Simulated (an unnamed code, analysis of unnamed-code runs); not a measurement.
# ScOF (P2_1/c): the host for defect calculations

Aim: the runs on the perfect crystal ScOF (P2_1/c) that a defect calculation needs first.

Calculated with the unnamed code; plane-wave PAW DFT, PBEsol; relaxation of the defect-free supercell from its symmetric sites, in the first sound run; inputs show where later runs differ.

## (1) The starting structure

The cell holds 144 atoms: 48 Sc, 48 O and 48 F. Cell: a = 11.511 Å, b = 14.536 Å, c = 10.427 Å, α = 82.9°, β = 98.9°, γ = 108.7°.

## (2) Defect free supercell relaxed from its symmetric sites

This cell, the one that will hold the defects, is built from the relaxed host. Its coarser k-points can move the atoms a little, so it is relaxed from the symmetric sites, as the reference for the test of stability.

The input, pristine.symmetric/input.yaml:

```yaml
crystal:
  lattice:
    - [10.3075257872, 5.1244897808, -0.011161744]
    - [-10.3075257872, 10.2489795616, 0.011161744]
    - [-1.79849901, 0.0, 10.2705875396]
  atoms:
    - { symbol: Sc, position: [0.0545831014, 0.2087187413, 0.1440173305] }
    - { symbol: Sc, position: [0.3879164347, 0.0420520746, 0.1440173305] }
    - { symbol: Sc, position: [0.721249768, 0.375385408, 0.1440173305] }
    - { symbol: Sc, position: [0.0934306213, 0.4392949814, 0.1059826695] }
    - { symbol: Sc, position: [0.4267639547, 0.2726283146, 0.1059826695] }
    - { symbol: Sc, position: [0.760097288, 0.105961648, 0.1059826695] }
    - { symbol: Sc, position: [0.278750232, 0.124614592, 0.3559826695] }
    - { symbol: Sc, position: [0.6120835653, 0.4579479254, 0.3559826695] }
    - { symbol: Sc, position: [0.9454168986, 0.2912812587, 0.3559826695] }
    - { symbol: Sc, position: [0.239902712, 0.394038352, 0.3940173305] }
    - { symbol: Sc, position: [0.5732360453, 0.2273716854, 0.3940173305] }
    - { symbol: Sc, position: [0.9065693787, 0.0607050186, 0.3940173305] }
    - { symbol: O, position: [0.0966358396, 0.3247853996, 0.0059717716] }
    - { symbol: O, position: [0.4299691729, 0.1581187329, 0.0059717716] }
    - { symbol: O, position: [0.7633025062, 0.4914520662, 0.0059717716] }
    - { symbol: O, position: [0.2341685863, 0.0060190262, 0.2440282284] }
    - { symbol: O, position: [0.5675019196, 0.3393523596, 0.2440282284] }
    - { symbol: O, position: [0.9008352529, 0.1726856929, 0.2440282284] }
    - { symbol: O, position: [0.2366974938, 0.0085479338, 0.4940282284] }
    - { symbol: O, position: [0.5700308271, 0.3418812671, 0.4940282284] }
    - { symbol: O, position: [0.9033641604, 0.1752146004, 0.4940282284] }
    - { symbol: O, position: [0.0991647471, 0.3273143071, 0.2559717716] }
    - { symbol: O, position: [0.4324980804, 0.1606476404, 0.2559717716] }
    - { symbol: O, position: [0.7658314137, 0.4939809738, 0.2559717716] }
    - { symbol: F, position: [0.0899985098, 0.1186318309, 0.3295299615] }
    - { symbol: F, position: [0.4233318431, 0.4519651642, 0.3295299615] }
    - { symbol: F, position: [0.7566651764, 0.2852984976, 0.3295299615] }
    - { symbol: F, position: [0.2948429379, 0.2662096168, 0.4204700385] }
    - { symbol: F, position: [0.6281762713, 0.0995429501, 0.4204700385] }
    - { symbol: F, position: [0.9615096046, 0.4328762834, 0.4204700385] }
[... 108 atom lines left out ...]
    - { symbol: F, position: [0.2433348236, 0.7147015024, 0.6704700385] }
    - { symbol: F, position: [0.5766681569, 0.5480348358, 0.6704700385] }
    - { symbol: F, position: [0.9100014902, 0.8813681691, 0.6704700385] }
    - { symbol: F, position: [0.0384903954, 0.5671237166, 0.5795299615] }
    - { symbol: F, position: [0.3718237287, 0.9004570499, 0.5795299615] }
    - { symbol: F, position: [0.7051570621, 0.7337903832, 0.5795299615] }
basis:
  ecutwfc: 420
  xc_grid: 2
hamiltonian:
  xc: pbesol
kpoints:
  mp_grid: { grid: [1, 1, 1] }
scf:
  occupations: { method: fermi_dirac, width: 0.01 }
  max_iter: 80
output:
  forces: true
relax:
  f_tol: 0.01
  max_steps: 60
  escape_saddle: false
checkpoint:
  write: "../pristine.symmetric.run"
  compress: false
  write_wavefunctions: false
  write_every: 100000
```

On the command line:

```console
$ dft run input.yaml --threads 4 --pin off --max-ram 15073MiB --backend cpu --events-out ev --progress --plain --runs-dir out
```

Numbers of over 12 decimals in the logs are rounded to 6 here.

What it wrote:

```text
[... repeated set-up lines and file paths are left out, and long positions are rounded to six places ...]
Engine: dft, aarch64-unknown-linux-gnu
Pseudopotentials: kind: paw
Pseudopotential: Sc, paw, valence charge 11, recommended cutoff 420 eV (normal), Sc.paw
Pseudopotential: O, paw, valence charge 6, recommended cutoff 420 eV (normal), O.paw
Pseudopotential: F, paw, valence charge 7, recommended cutoff 420 eV (normal), F.paw
Functional definition: PBEsol
  exchange = pbesol_x
  correlation = pbesol_c
Crystal: 144 atoms, lattice volume = 1627.194 Å³
Basis set: ecut = 420 eV, 31801 PW (Γ), exchange–correlation on 160×200×144 points (8 copies of the dense FFT grid, shifted against one another)
Bands: 720, of which v1, the nominal top of the filled ones, is band 576 counted from 1 (575 counted from 0)
Symmetry: 24 space group operations
Space group: P21/c (ITA 14), of the structure as read, at distance tolerance 1.2e-4 Å
k-points: 1
Non-local potential: Sc, projectors of the file, l = 0: 3, l = 1: 2, l = 2: 3, l = 3: 1
Non-local potential: O, projectors of the file, l = 0: 2, l = 1: 2, l = 2: 1
Non-local potential: F, projectors of the file, l = 0: 2, l = 1: 2, l = 2: 1
PAW form: soft (Blöchl's): semilocal exchange-correlation on the pseudo side does not see the compensation charge
PAW frozen core: Sc, regenerated for the run's functional, and the local potential with it (the file was generated under x = pbe(κ = 0.804, μ = 0.219515), c = pbe(β = 0.066725))
PAW frozen core: O, regenerated for the run's functional, and the local potential with it (the file was generated under x = pbe(κ = 0.804, μ = 0.219515), c = pbe(β = 0.066725))
PAW frozen core: F, regenerated for the run's functional, and the local potential with it (the file was generated under x = pbe(κ = 0.804, μ = 0.219515), c = pbe(β = 0.066725))
PAW one-centre angular grid: Sc, 590 points (default); XC on 64 Gauss nodes
PAW one-centre angular grid: O, 110 points (default); XC on 64 Gauss nodes
PAW one-centre angular grid: F, 110 points (default); XC on 64 Gauss nodes
Initial density: superposition of atomic densities (neutral atoms: chi_scale 0, normalization atom), corrected by the library's trained network
Initial wavefunctions: pseudopotential atomic-orbital guess
Functional: x = pbesol(κ = 0.804, μ = 0.123457), c = pbesol(β = 0.046)
SCF iter   1: F=—  HF=-166981.391379 eV  |F-HF|=—  |Δ(HF+E_count)|=         —  Δρ=1.68e-2  dr2=3.47e0  ethr=1.77e-3  ⟨swp⟩=4.0  Hψ=2602  notcnv=0  defer=55
preconditioner: auto → Resta (q_TF=auto, 2.576 Å⁻¹)  ε∞=3.9  [insulator: Δε(μ)=4.399 eV  Ē_g=17.493 eV  σ=0.010 eV  W_gap=1.00  n_scr=466 (ndim 8)  ℏωp=29.9 eV  f_vac=0.063  D(μ)=0.00/eV (n_scr^D=0)  ε∞_Penn≈3.9]
SCF iter   2: F=—  HF=-166980.574446 eV  |F-HF|=—  |Δ(HF+E_count)|=   8.17e-1  Δρ=4.86e-3  dr2=2.56e-1  ethr=3.01e-4  ⟨swp⟩=2.0  Hψ=1172  notcnv=0  defer=135
SCF iter   3: F=—  HF=-166980.523798 eV  |F-HF|=—  |Δ(HF+E_count)|=   5.06e-2  Δρ=1.59e-3  dr2=3.31e-2  ethr=2.23e-5  ⟨swp⟩=2.0  Hψ=930  notcnv=0  defer=135
SCF iter   4: F=—  HF=-166980.524087 eV  |F-HF|=—  |Δ(HF+E_count)|=   2.89e-4  Δρ=7.02e-4  dr2=5.50e-3  ethr=2.87e-6  ⟨swp⟩=2.0  Hψ=1121  notcnv=0  defer=135
SCF iter   5: F=—  HF=-166980.524043 eV  |F-HF|=—  |Δ(HF+E_count)|=   4.37e-5  Δρ=1.91e-4  dr2=7.10e-4  ethr=4.77e-7  ⟨swp⟩=2.0  Hψ=957  notcnv=0  defer=135
SCF iter   6: F=—  HF=-166980.524535 eV  |F-HF|=—  |Δ(HF+E_count)|=   4.92e-4  Δρ=4.22e-5  dr2=3.67e-5  ethr=6.16e-8  ⟨swp⟩=2.0  Hψ=873  notcnv=0  defer=135
SCF iter   7: F=-166980.524571 eV  HF=-166980.524569 eV  |F-HF|=1.20e-6  |Δ(HF+E_count)|=   3.41e-5  Δρ=8.72e-6  dr2=1.58e-6  ethr=2.17e-10  ⟨swp⟩=2.0  Hψ=2250  notcnv=0
SCF 1 converged in 7 iterations: F = -166980.524571 eV  dr2 = 1.58e-6
  greatest PAW one-centre occupation: 0.998 electrons in one spin orbital (limit 2), on the Sc atom at site 116 (counted from 0), in its partial waves of l = 0
relax step   1: F+E_penalty+E_count = -166980.52457066 eV  Δ(F+E_penalty+E_count) = +0.000e0 eV  max|allowed force component| = 3.873e-3 eV/Å  Δτ_max = 0.0000 Å  (7 SCF iters, dr2 threshold 2.50e-6 eV, accepted)
Initial density: handed on by an earlier stage of this run
Initial wavefunctions: those handed on with the density
iter 1 solved again at ethr=1.38e-10 eV; its pass at ethr=3.10e-3 eV (dr2=1.59e-6 eV) is discarded
SCF iter   1: F=—  HF=-166980.522920 eV  |F-HF|=—  |Δ(HF+E_count)|=         —  Δρ=8.82e-6  dr2=1.59e-6  ethr=1.38e-10  ⟨swp⟩=2.0  Hψ=1666  notcnv=0  defer=133
SCF iter   2: F=—  HF=-166980.524570 eV  |F-HF|=—  |Δ(HF+E_count)|=   1.65e-3  Δρ=5.38e-6  dr2=7.43e-7  ethr=1.38e-10  ⟨swp⟩=3.0  Hψ=1115  notcnv=0  defer=133
SCF iter   3: F=—  HF=-166980.524571 eV  |F-HF|=—  |Δ(HF+E_count)|=   8.16e-7  Δρ=4.29e-6  dr2=3.06e-7  ethr=6.45e-11  ⟨swp⟩=2.0  Hψ=923  notcnv=0  defer=133
SCF iter   4: F=-166980.524571 eV  HF=-166980.524571 eV  |F-HF|=4.95e-9  |Δ(HF+E_count)|=   5.61e-8  Δρ=1.08e-6  dr2=2.09e-8  ethr=8.68e-12  ⟨swp⟩=2.0  Hψ=2007  notcnv=0
SCF 2 converged in 4 iterations: F = -166980.524571 eV  dr2 = 2.09e-8
relax step   2: F+E_penalty+E_count = -166980.52457102 eV  Δ(F+E_penalty+E_count) = -3.646e-7 eV  max|allowed force component| = 3.891e-3 eV/Å  Δτ_max = 0.0000 Å  (4 SCF iters, accepted)
SCF converged after 4 iterations
Free energy (F): -166980.524571 eV
Harris-Foulkes:  -166980.524571 eV  (|F-HF|=4.95e-9)
Internal energy: -166980.524571 eV  (E = F + TS)
E sigma→0 (E₀):  -166980.524571 eV
Fermi energy:    9.692185 eV
--- Per-component energies (eV) ---
  E_band       = -8466.458575
  E_kinetic    = 31006.673914
  E_local      = -78362.057637  (includes V_loc(G=0)·N_el)
  E_nonlocal   = 9660.260198
  E_hartree    = 27625.282523
  E_xc         = -12354.673228
  E_vxc        = -15690.878050  (∫ρ·V_xc dr)
  E_paw        = -61282.176471  (= ΣΔE_a)
  E_vpaw       = -10331.253182  (= ΣTr[D̂ρ^β])
  E_aug_tail   = 0.217546  (compensation charges beyond the density's cutoff)
  E_ewald      = -83283.975684
  E_core_change = 9.924268  (= ΣΔE_core)
  E_smearing   = -0.000000  (= −TS)
  E_closure    = 0.000000  (closes the sum)
  Σ components = -166980.524571   (vs F -166980.524571, Δ=0.00e0)
--- Forces (eV/Å), atoms counted from 1 ---
  atom   1  Sc    -0.00036878    -0.00197814    -0.00275306
  atom   2  Sc    -0.00036878    -0.00197814    -0.00275306
  atom   3  Sc    -0.00036878    -0.00197814    -0.00275306
  atom   4  Sc    -0.00066998    -0.00195833     0.00274519
  atom   5  Sc    -0.00066998    -0.00195833     0.00274519
  atom   6  Sc    -0.00066998    -0.00195833     0.00274519
  atom   7  Sc     0.00036878     0.00197814     0.00275306
[...]
- { symbol: O, position: [0.570031, 0.341881, 0.494028] }
    - { symbol: O, position: [0.903364, 0.175215, 0.494028] }
    - { symbol: O, position: [0.099165, 0.3273143071, 0.255972] }
    - { symbol: O, position: [0.4324980804, 0.160648, 0.2559717716] }
    - { symbol: O, position: [0.765831, 0.493981, 0.2559717716] }
    - { symbol: F, position: [0.089999, 0.118632, 0.3295299615] }
    - { symbol: F, position: [0.423332, 0.451965, 0.3295299615] }
    - { symbol: F, position: [0.756665, 0.285298, 0.329530] }
    - { symbol: F, position: [0.294843, 0.266210, 0.420470] }
    - { symbol: F, position: [0.628176, 0.099543, 0.420470] }
    - { symbol: F, position: [0.961510, 0.432876, 0.420470] }
    - { symbol: F, position: [0.243335, 0.214702, 0.1704700385] }
    - { symbol: F, position: [0.5766681569, 0.048035, 0.170470] }
    - { symbol: F, position: [0.910001, 0.381368, 0.170470] }
    - { symbol: F, position: [0.0384903954, 0.067124, 0.079530] }
    - { symbol: F, position: [0.371824, 0.400457, 0.079530] }
    - { symbol: F, position: [0.705157, 0.233790, 0.0795299615] }
    - { symbol: Sc, position: [0.054583, 0.208719, 0.644017] }
    - { symbol: Sc, position: [0.3879164347, 0.042052, 0.6440173305] }
    - { symbol: Sc, position: [0.721250, 0.375385, 0.6440173305] }
    - { symbol: Sc, position: [0.093431, 0.439295, 0.605983] }
    - { symbol: Sc, position: [0.426764, 0.272628, 0.6059826695] }
    - { symbol: Sc, position: [0.760097288, 0.105962, 0.605983] }
    - { symbol: Sc, position: [0.278750, 0.124615, 0.855983] }
    - { symbol: Sc, position: [0.612084, 0.457948, 0.855983] }
    - { symbol: Sc, position: [0.945417, 0.291281, 0.855983] }
    - { symbol: Sc, position: [0.239903, 0.394038, 0.894017] }
    - { symbol: Sc, position: [0.573236, 0.227372, 0.894017] }
    - { symbol: Sc, position: [0.906569, 0.060705, 0.894017] }
    - { symbol: O, position: [0.096636, 0.324785, 0.5059717716] }
    - { symbol: O, position: [0.4299691729, 0.1581187329, 0.505972] }
    - { symbol: O, position: [0.763303, 0.491452, 0.505972] }
    - { symbol: O, position: [0.234169, 0.006019, 0.7440282284] }
    - { symbol: O, position: [0.5675019196, 0.339352, 0.7440282284] }
    - { symbol: O, position: [0.900835, 0.1726856929, 0.7440282284] }
    - { symbol: O, position: [0.236697, 0.008548, 0.9940282284] }
    - { symbol: O, position: [0.570031, 0.341881, 0.9940282284] }
    - { symbol: O, position: [0.903364, 0.175215, 0.994028] }
    - { symbol: O, position: [0.099165, 0.3273143071, 0.755972] }
    - { symbol: O, position: [0.4324980804, 0.160648, 0.755972] }
    - { symbol: O, position: [0.765831, 0.493981, 0.755972] }
    - { symbol: F, position: [0.089999, 0.118632, 0.8295299615] }
    - { symbol: F, position: [0.423332, 0.451965, 0.8295299615] }
    - { symbol: F, position: [0.756665, 0.285298, 0.8295299615] }
    - { symbol: F, position: [0.294843, 0.266210, 0.920470] }
    - { symbol: F, position: [0.628176, 0.099543, 0.920470] }
    - { symbol: F, position: [0.961510, 0.432876, 0.920470] }
    - { symbol: F, position: [0.243335, 0.214702, 0.670470] }
    - { symbol: F, position: [0.5766681569, 0.048035, 0.6704700385] }
    - { symbol: F, position: [0.910001, 0.381368, 0.6704700385] }
    - { symbol: F, position: [0.038490, 0.067124, 0.5795299615] }
    - { symbol: F, position: [0.371824, 0.400457, 0.5795299615] }
    - { symbol: F, position: [0.705157, 0.233790, 0.5795299615] }
    - { symbol: Sc, position: [0.054583, 0.708719, 0.1440173305] }
    - { symbol: Sc, position: [0.387916, 0.542052, 0.1440173305] }
    - { symbol: Sc, position: [0.721250, 0.875385, 0.1440173305] }
    - { symbol: Sc, position: [0.093431, 0.939295, 0.105983] }
    - { symbol: Sc, position: [0.426764, 0.772628, 0.1059826695] }
    - { symbol: Sc, position: [0.760097288, 0.605962, 0.105983] }
    - { symbol: Sc, position: [0.278750, 0.624615, 0.3559826695] }
    - { symbol: Sc, position: [0.612084, 0.957948, 0.3559826695] }
    - { symbol: Sc, position: [0.945417, 0.791281, 0.3559826695] }
    - { symbol: Sc, position: [0.239903, 0.894038352, 0.394017] }
    - { symbol: Sc, position: [0.573236, 0.727372, 0.3940173305] }
    - { symbol: Sc, position: [0.906569, 0.560705, 0.3940173305] }
    - { symbol: O, position: [0.096636, 0.824785, 0.0059717716] }
    - { symbol: O, position: [0.4299691729, 0.658119, 0.005972] }
    - { symbol: O, position: [0.763303, 0.991452, 0.005972] }
    - { symbol: O, position: [0.234169, 0.506019, 0.244028] }
    - { symbol: O, position: [0.567502, 0.839352, 0.244028] }
    - { symbol: O, position: [0.900835, 0.672686, 0.244028] }
    - { symbol: O, position: [0.236697, 0.508548, 0.494028] }
    - { symbol: O, position: [0.5700308271, 0.841881, 0.494028] }
    - { symbol: O, position: [0.903364, 0.675215, 0.494028] }
    - { symbol: O, position: [0.099165, 0.827314, 0.255972] }
    - { symbol: O, position: [0.432498, 0.660648, 0.255972] }
    - { symbol: O, position: [0.765831, 0.993981, 0.255972] }
    - { symbol: F, position: [0.089999, 0.6186318309, 0.3295299615] }
    - { symbol: F, position: [0.423332, 0.951965, 0.3295299615] }
    - { symbol: F, position: [0.756665, 0.785298, 0.3295299615] }
    - { symbol: F, position: [0.294843, 0.766210, 0.420470] }
    - { symbol: F, position: [0.628176, 0.599543, 0.420470] }
    - { symbol: F, position: [0.9615096046, 0.932876, 0.420470] }
    - { symbol: F, position: [0.243335, 0.714702, 0.1704700385] }
    - { symbol: F, position: [0.5766681569, 0.548035, 0.1704700385] }
    - { symbol: F, position: [0.910001, 0.881368, 0.1704700385] }
    - { symbol: F, position: [0.038490, 0.567124, 0.079530] }
    - { symbol: F, position: [0.371824, 0.900457, 0.079530] }
    - { symbol: F, position: [0.705157, 0.733790, 0.079530] }
    - { symbol: Sc, position: [0.054583, 0.708719, 0.644017] }
    - { symbol: Sc, position: [0.387916, 0.542052, 0.644017] }
    - { symbol: Sc, position: [0.721250, 0.875385, 0.644017] }
    - { symbol: Sc, position: [0.093431, 0.939295, 0.6059826695] }
    - { symbol: Sc, position: [0.426764, 0.772628, 0.605983] }
    - { symbol: Sc, position: [0.760097288, 0.605961648, 0.6059826695] }
    - { symbol: Sc, position: [0.278750, 0.624615, 0.855983] }
    - { symbol: Sc, position: [0.612084, 0.957948, 0.855983] }
    - { symbol: Sc, position: [0.945417, 0.791281, 0.855983] }
    - { symbol: Sc, position: [0.239903, 0.894038352, 0.894017] }
    - { symbol: Sc, position: [0.573236, 0.727372, 0.894017] }
    - { symbol: Sc, position: [0.906569, 0.560705, 0.894017] }
    - { symbol: O, position: [0.096636, 0.824785, 0.5059717716] }
    - { symbol: O, position: [0.4299691729, 0.658119, 0.5059717716] }
    - { symbol: O, position: [0.763303, 0.991452, 0.5059717716] }
    - { symbol: O, position: [0.234169, 0.506019, 0.7440282284] }
    - { symbol: O, position: [0.567502, 0.839352, 0.7440282284] }
    - { symbol: O, position: [0.900835, 0.672686, 0.7440282284] }
    - { symbol: O, position: [0.236697, 0.508548, 0.994028] }
    - { symbol: O, position: [0.5700308271, 0.8418812671, 0.994028] }
    - { symbol: O, position: [0.903364, 0.675215, 0.9940282284] }
    - { symbol: O, position: [0.099165, 0.827314, 0.755972] }
    - { symbol: O, position: [0.4324980804, 0.660648, 0.755972] }
    - { symbol: O, position: [0.765831, 0.993981, 0.755972] }
    - { symbol: F, position: [0.089999, 0.6186318309, 0.829530] }
    - { symbol: F, position: [0.423332, 0.951965, 0.829530] }
    - { symbol: F, position: [0.756665, 0.785298, 0.8295299615] }
    - { symbol: F, position: [0.294843, 0.766210, 0.920470] }
    - { symbol: F, position: [0.628176, 0.599543, 0.920470] }
    - { symbol: F, position: [0.961510, 0.932876, 0.920470] }
    - { symbol: F, position: [0.243335, 0.714702, 0.670470] }
    - { symbol: F, position: [0.576668, 0.548035, 0.670470] }
    - { symbol: F, position: [0.910001, 0.881368, 0.670470] }
    - { symbol: F, position: [0.038490, 0.567124, 0.579530] }
    - { symbol: F, position: [0.371824, 0.900457, 0.579530] }
    - { symbol: F, position: [0.705157, 0.733790, 0.5795299615] }
```

It took 64 s on 4 threads of Arm Neoverse V1, shared host; peak memory 2.9 GiB; 4.1 min of CPU time.

Hardly anything moved in the relaxation; the energy changed by under 0.2 meV an atom.

[end of part 1 of 2]

[Logs are printed without paths, hosts, clocks, repeated set-up lines and the standing remarks that a program may print on its own settings, such as how far it seeks lower states.]

[Hosts, paths, dates, database ids (printed as entryN), source tags and the programs' standing remarks are cut or masked in the printed files.]

[Runs of the host that timed out are not shown.]

[For some hosts the program warned that the k-mesh of the response run may be too coarse for force constants and the static dielectric constant; such warnings are not always shown.]
